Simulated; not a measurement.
RbCl, space group Fm-3m: phonon branches.

Method: DFT LDA, scalar-relativistic, plane waves, PAW; PAW set soft_1. Settings: cutoff 420 eV, 6×6×6 k-mesh, fixed occupations, search for lower states off, third order supercell 3×3×3, pair cutoff 4.659 Å, distances inside cutoff 2, atoms in the supercell 54, q-mesh of the transport sums 17×17×17, isotopes natural, dipole term asked on, 6×6×6 q-mesh, PAW set soft 1. The program's warnings: rigid motions undeclared. The conductivities include the coherence part between close branches; the shares for grains, isotopes, branches and paths are of the relaxation-time populations alone. Cubic couplings among atoms farther apart than the pair cutoff are dropped, and neither the cutoff nor the q-mesh was shown to be converged here.

The database entry behind the starting cell differs from later determinations by our own check (about 0.5 % short), so it need not match the best structure at ambient conditions.

LO-TO term included. Phonon branches along the path, in cm⁻¹:

```tsv
point	branch 1	branch 2	branch 3	branch 4	branch 5	branch 6
Γ	0	0	0	132	132	183
halfway	28	28	89	134	134	150
X	39	39	75	135	135	140
halfway	47	63	71	133	136	140
W	61	61	84	128	138	138
halfway	58	66	80	129	137	139
K	59	67	75	129	138	139
halfway	36	66	82	123	134	161
Γ	0	0	0	132	132	183
halfway	50	50	66	128	128	172
L	75	75	108	121	121	151
halfway	70	71	95	124	130	146
U	59	67	75	129	138	139
halfway	58	66	80	129	137	139
W	61	61	84	128	138	138
halfway	69	69	93	124	131	144
L	75	75	108	121	121	151
halfway	70	71	95	124	130	146
K	59	67	75	129	138	139
jump to U	59	67	75	129	138	139
halfway	45	52	73	134	136	140
X	39	39	75	135	135	140
```

The phonon branches as a text plot (rows in cm⁻¹):

```
    179 |**                     ******
    172 |  *                  **      *
    164 |   *                *         *
    156 |                   *           **
    149 |    *             *              ***         ******
    141 |     *************                  *********      *****
    133 |************      **********       ***    ***     ******
    126 |            ******  ***     ****  ************* *****
    118 |                  **            ***           ***
    111 |                                               *
    103 |                                ***          ** *
     95 |     **           **           *   *        *    **
     88 |    *            *            *     **    **       *
     80 |   *   *    ***     *                  ***          *
     72 |        ****   ** **           *****  *     *******  ***
     65 |  *         ******  **       **     ***** **       ***
     57 |          * *****    *      *         ****
     50 |           *      *   *      *                       **
     42 | *     ****        *  *    **                         **
     34 |     **             *  *   *
     27 |   **                * *
     19 |* *                   * *
     11 | *                     ** *
      4 |*                       **
         Γ       X    W  K        Γ      L     U  W     L   K|U X
```

Question: What does this show?

With 2 atoms in the cell there are 6 branches, three of them acoustic and zero at Γ. The masses differ by a factor of 2.4 (Rb against Cl): the 3 top branches, three for each Cl, split off, and on this path no mode lies between 108 and 120 cm⁻¹. On this path the spectrum ends at 183 cm⁻¹ (at Γ). No branch goes imaginary on this path.

Wall times in the study that this comes from, which may hold more runs than are used here (LDA, RbCl, k-mesh 6×6×6, cutoff 420 eV), all on 1 × NVIDIA GB200 with 18 threads of Arm Neoverse V2, shared host:

| run | atoms | q-mesh | third-order supercell | dense mesh | runs | wall time |
| --- | --- | --- | --- | --- | --- | --- |
| SCF | 2 | – | – | – | 1 | 4.2 s |
| cell relaxation | 2 | – | – | – | 2 | 2.8 to 4.7 s each |
| finite-displacement phonons and thermal conductivity | 2 in the unit cell | 6×6×6 | 3×3×3 | 17×17×17 | 1 | 55 s |

[Logs are printed without paths, hosts, clocks, repeated set-up lines and the standing remarks that a program may print on its own settings, such as how far it seeks lower states.]

[Hosts, paths, dates, database ids (printed as entryN), source tags and the programs' standing remarks are cut or masked in the printed files.]

[A step with changed settings may run another functional than the one named; its input shows which.]
